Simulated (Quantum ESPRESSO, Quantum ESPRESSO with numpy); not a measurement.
Entries from a set of simulations; values are calculated unless marked as measured.

```
Band extrema and thermoelectric coefficients of BeS
1.0
     0.00000    2.42500    2.42500
     2.42500    0.00000    2.42500
     2.42500    2.42500    0.00000
Be S
1 1
Direct
  0.00000 0.00000 0.00000
  0.75000 0.75000 0.75000
# method: DFT PBEsol, scalar-relativistic, plane waves, PseudoDojo norm-conserving pseudopotentials
# program: Quantum ESPRESSO 7.5 and Quantum ESPRESSO with numpy post-processing
# settings of one run: cutoff 88 Ry, 8×8×8 k-mesh, fixed occupations, 13 bands
# cost: 4 runs, 48 s in all on 4 MPI ranks of Intel Xeon Platinum 8488C (Sapphire Rapids), shared host (the runs of this entry)
# notes: The database entry behind the starting cell differs from later determinations by our own check (0.1 to 0.3 % short, probably kX units). Semilocal functionals usually give gaps that are too small, and light masses that are too light along with them. Without spin–orbit coupling the valence top is threefold; the coupling would split off one band and change the heavy-hole masses.
# gap: 2.930 eV, indirect
# valence-band maximum: Γ
# conduction-band minimum: X
# electron masses (mₑ): 0.281, 0.281, 0.799
# electron valleys: 3
# hole masses along [100], from the top branch down (mₑ): 0.553, 0.553, 0.331
# hole masses along [111], from the top branch down (mₑ): 1.32, 1.32, 0.195
# Seebeck coefficient at 300 K, n-type 1e19 cm⁻³ (x, y, z): -272, -272, -272 µV/K
# Seebeck coefficient at 300 K, p-type 1e19 cm⁻³ (x, y, z): 402, 402, 402 µV/K
```

[Launcher and loader lines and one remark on files are left out of these logs.]

[Logs are printed without paths, hosts, clocks, repeated set-up lines and the standing remarks that a program may print on its own settings, such as how far it seeks lower states.]

[Hosts, paths, dates, database ids (printed as entryN), source tags and the programs' standing remarks are cut or masked in the printed files.]
